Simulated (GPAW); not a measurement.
# Li K-edge XANES of LiB (P6_3/mmc), part 2 of 2

What does one-electron theory with a core hole give for the Li K edge of LiB (P6_3/mmc)?

GPAW 26.7.0; X-ray absorption from dipole matrix elements to empty bands, plane-wave PAW LDA.

So far. Step 5 (Spectrum with XCH, Li atom 3): Main maxima below 24 eV (height): 3.6 eV (2.03), 8.6 eV (1.50), 10.8 eV (1.71) and 19.9 eV (0.63).  Step 5 (Spectrum with XCH, Li atom 3): The total-energy difference is 57.06 eV. One term is added: -3.34 eV, since the hole is spin-paired here and a spin-polarised one costs that much less in the free atom (computed apart). The photon energy is then 53.72 eV. The tabulated edge of the element is 54.7 eV.

### Step 6. Spectrum with XCH, Li atom 3

A test of how far the result depends on this setting.

Changed against the first core-hole run: k-point spacing of the spectrum to 0.51.

xas.py reads:

```python
import numpy as np
from ase import Atoms
from ase.parallel import parprint, paropen
from gpaw import GPAW, PW, FermiDirac, Mixer, MixerDif, setup_paths
from gpaw.test import gen
setup_paths.insert(0, '.')
gen('Li', name='fch1s', xcname='LDA', corehole=(1, 0, 1), write_xml=True)
from gpaw.mpi import world
world.barrier()

atoms = Atoms('B12Li12',
    cell=[[0, -6.94501075, 0],
     [6.01455574, -3.47250537, 0],
     [-2.00485191, 3.47250537, 6.19076044]],
    scaled_positions=[[0.125, 0.125, 0.375],
     [0.45833333, 0.45833333, 0.375],
     [0.29166667, 0.29166667, 0.875],
     [0.79166667, 0.79166667, 0.375],
     [0.625, 0.625, 0.875],
     [0.95833333, 0.95833333, 0.875],
     [0.04166667, 0.04166667, 0.125],
     [0.375, 0.375, 0.125],
     [0.20833333, 0.20833333, 0.625],
     [0.70833333, 0.70833333, 0.125],
     [0.54166667, 0.54166667, 0.625],
     [0.875, 0.875, 0.625],
     [0.79166667, 0.45833333, 0.375],
     [0.125, 0.79166667, 0.375],
     [0.95833333, 0.625, 0.875],
     [0.45833333, 0.125, 0.375],
     [0.29166667, 0.95833333, 0.875],
     [0.625, 0.29166667, 0.875],
     [0.70833333, 0.04166667, 0.125],
     [0.04166667, 0.375, 0.125],
     [0.875, 0.20833333, 0.625],
     [0.375, 0.70833333, 0.125],
     [0.20833333, 0.54166667, 0.625],
     [0.54166667, 0.875, 0.625]],
    pbc=True)
atoms.calc = calc = GPAW(legacy_gpaw=True, mode=PW(500), xc='LDA', setups={12: 'fch1s'},
    kpts={'size': (5, 5, 5), 'gamma': True}, occupations=FermiDirac(0.1),
    charge=-1, mixer=Mixer(0.1, 5, 50), maxiter=150,
    convergence={'density': 0.0001}, txt='scf.txt')
energy = atoms.get_potential_energy() + calc.get_reference_energy()
ef = calc.get_fermi_level()
out = dict(energy=energy, fermi=ef, forces=atoms.get_forces().tolist())
parprint(f'all-electron energy {energy:.4f} eV, Fermi level {ef:.4f} eV')
ev = np.array([[calc.get_eigenvalues(k, s) for k in range(len(calc.get_ibz_k_points()))] for s in range(calc.get_number_of_spins())])
out['homo'], out['lumo'], out['counts'] = ev[ev < ef].max(), ev[ev > ef].min(), sorted(set((ev < ef).sum((0, 2)).tolist()))
out['filled'] = (ev[:, 0] < ef).sum(1).tolist()

from ase.units import Ha
from gpaw.xas import dipole_matrix_elements
nb = int(calc.get_number_of_electrons() / 2) + 156
top, nb = nb, nb + 8 + nb // 12
nscf = calc.fixed_density(kpts={'size': (3, 3, 3), 'gamma': True}, nbands=nb,
    convergence={'bands': top, 'eigenstates': 1e-5}, maxiter=60, txt='nscf.txt')
cell = atoms.cell.array
ops = [cell.T @ U.T @ np.linalg.inv(cell.T) for U in nscf.wfs.kd.symmetry.op_scc]
E = np.arange(-6, 34, 0.1)
fwhm = np.interp(E, [4, 25], [0.9, 3.5])
Y, X, zero, highest = 0, 0, 1e9, 1e9
for spin in range(nscf.get_number_of_spins()):
    wfs = nscf.wfs
    A = dipole_matrix_elements(wfs.setups[12])
    eps = np.zeros((wfs.kd.nibzkpts, nb))
    d = np.zeros((3, A.shape[1], wfs.kd.nibzkpts, nb), complex)
    for kpt in wfs.kpt_u:
        if kpt.s == spin and 12 in kpt.P_ani:
            eps[kpt.k] = kpt.eps_n * Ha
            d[:, :, kpt.k] = (kpt.weight * wfs.nspins / 2) ** 0.5 * np.inner(A, kpt.P_ani[12])
    world.sum(eps)
    world.sum(d)
    T = np.einsum('amkn,bmkn->abkn', d, d.conj()).real
    T = sum(np.einsum('ai,ijkn,bj->abkn', R, T, R) for R in ops) / len(ops)
    empty = eps > ef
    zero, highest = min(zero, eps[empty].min()), min(highest, eps[:, top - 1].min())
    lines = [(eps, T, empty)] if spin == 0 else lines + [(eps, T, empty)]
for eps, T, empty in lines:
    f = np.einsum('aakn->akn', T).reshape(3, -1)
    x = eps.ravel() - zero
    w = np.interp(x, E, fwhm) / 2.35482
    g = np.exp(-0.5 * ((E[:, None] - x) / w) ** 2) / (w * (2 * np.pi) ** 0.5)
    Y = Y + (f * empty.ravel()) @ g.T
    X = X + (f * ~empty.ravel()) @ g.T
out.update(E=E.round(2).tolist(), xas=Y.tolist(), xes=X.tolist(), zero=zero, valid=highest - zero, nk=len(eps), nb=nb)
for i in range(0, len(E), 10):
    parprint(f'{E[i]:7.2f}', *(f'{v:10.3e}' for v in Y[:, i]))
import json
with paropen('out.json', 'w') as f:
    json.dump(out, f)
```

On the command line:

```sh
OMP_NUM_THREADS=1 mpirun -n 4 gpaw python xas.py
```

The job ended after 4 min (4 MPI ranks of Arm Neoverse V2, shared host; peak memory 0.63 GiB; 16 min of CPU time).

These settings depart from the first run's and aren't meant as converged.

The scaled spectrum changes by 5 % r.m.s. The highest intensity below 16 eV goes from 3.6 eV (2.03) to 3.2 eV (2.22).

```
E (eV)  first run  this run
  -2.0       0.00      0.00
  -0.5       0.04      0.04
   1.0       0.51      0.59
   2.5       1.49      1.35
   4.0       2.00      1.93
   5.5       1.10      1.10
   7.0       0.93      0.98
   8.5       1.49      1.46
  10.0       1.48      1.49
  11.5       1.51      1.52
  13.0       0.84      0.84
  14.5       0.56      0.54
  16.0       0.36      0.37
  17.5       0.40      0.40
  19.0       0.60      0.60
  20.5       0.62      0.62
  22.0       0.56      0.56
  23.5       0.54      0.55
  25.0       0.58      0.58
  26.5       0.58      0.58
  28.0       0.56      0.54
  29.5       0.51      0.52
```

### Step 7. What the core hole does

Both curves are counted from their own zero, so only the shift of weight within the empty states shows.

```
E (eV)  no hole   XCH
  -2.0     0.00  0.00
  -1.0     0.00  0.00
   0.0     0.11  0.20
   1.0     0.18  0.51
   2.0     0.28  0.94
   3.0     0.44  1.91
   4.0     0.83  2.00
   5.0     1.15  1.24
   6.0     1.05  1.00
   7.0     0.82  0.93
   8.0     0.79  1.36
   9.0     1.02  1.46
  10.0     0.93  1.48
  11.0     1.39  1.70
  12.0     2.03  1.24
  13.0     2.11  0.84
  14.0     1.84  0.63
  15.0     1.43  0.49
  16.0     1.08  0.36
  17.0     0.75  0.35
  18.0     0.64  0.48
  19.0     0.72  0.60
  20.0     0.79  0.63
  21.0     0.79  0.61
  22.0     0.74  0.56
  23.0     0.66  0.54
  24.0     0.61  0.56
  25.0     0.62  0.58
  26.0     0.65  0.59
  27.0     0.66  0.57
  28.0     0.65  0.56
  29.0     0.64  0.53
  30.0     0.61  0.50
```

With each curve scaled to its own mean, the area from −2 to 6 eV with the hole is 7.3 against 3.5, and the centre of weight from −1 to 20 eV moves by -2.7 eV: the hole pulls the absorber's empty states down.

### Step 8. What came out

| Property | Result |
| --- | --- |
| absorber and edge | Li K, atom 3 of the ground-state input (counted from 1) |
| surroundings | 3 B at 2.32 Å (trigonal planar, site symmetry -6m2) |
| highest intensity below 16 eV | 3.6 eV above the zero, height 2.03 |
| photon energy of the zero, with the added terms | 53.7 eV (raw 57.1 eV; LDA puts this hole about 1 eV below PBE, itself good to a few eV) |

**Reading.** The Li K edge of atom 3, with 3 B at 2.32 Å (trigonal planar, site symmetry -6m2), has its highest intensity of the first 16 eV at 3.6 eV above the zero, near 57 eV in photon energy (LDA puts this hole about 1 eV below PBE, itself good to a few eV), 2.0 times the mean level of the first 20 eV (Gaussian full width 0.9 eV up to 4 eV, rising linearly to 3.5 eV at 25 eV). With each curve scaled to its own mean, the area from −2 to 6 eV with the hole is 7.3 against 3.5, and the centre of weight from −1 to 20 eV moves by -2.7 eV: the hole pulls the absorber's empty states down. At the Li K edge of atom 3 polarisation matters most near 9.0 eV, where the curves differ by 1.4 on this scale. The structure is a computed Materials Project entry and may be a hypothetical form.

[Logs are printed without paths, hosts, clocks, repeated set-up lines and the standing remarks that a program may print on its own settings, such as how far it seeks lower states.]

[Hosts, paths, dates, database ids (printed as entryN), source tags and the programs' standing remarks are cut or masked in the printed files.]

[Lists of maxima count a maximum above −3 eV only where it reaches 4 % of the highest in the window and stands out from its surroundings by 2 % of it (1.5 % where it reaches 55 %); shoulders and weaker maxima are passed over, and of the rest the first, up to two pre-edge ones and the few strongest are named.]
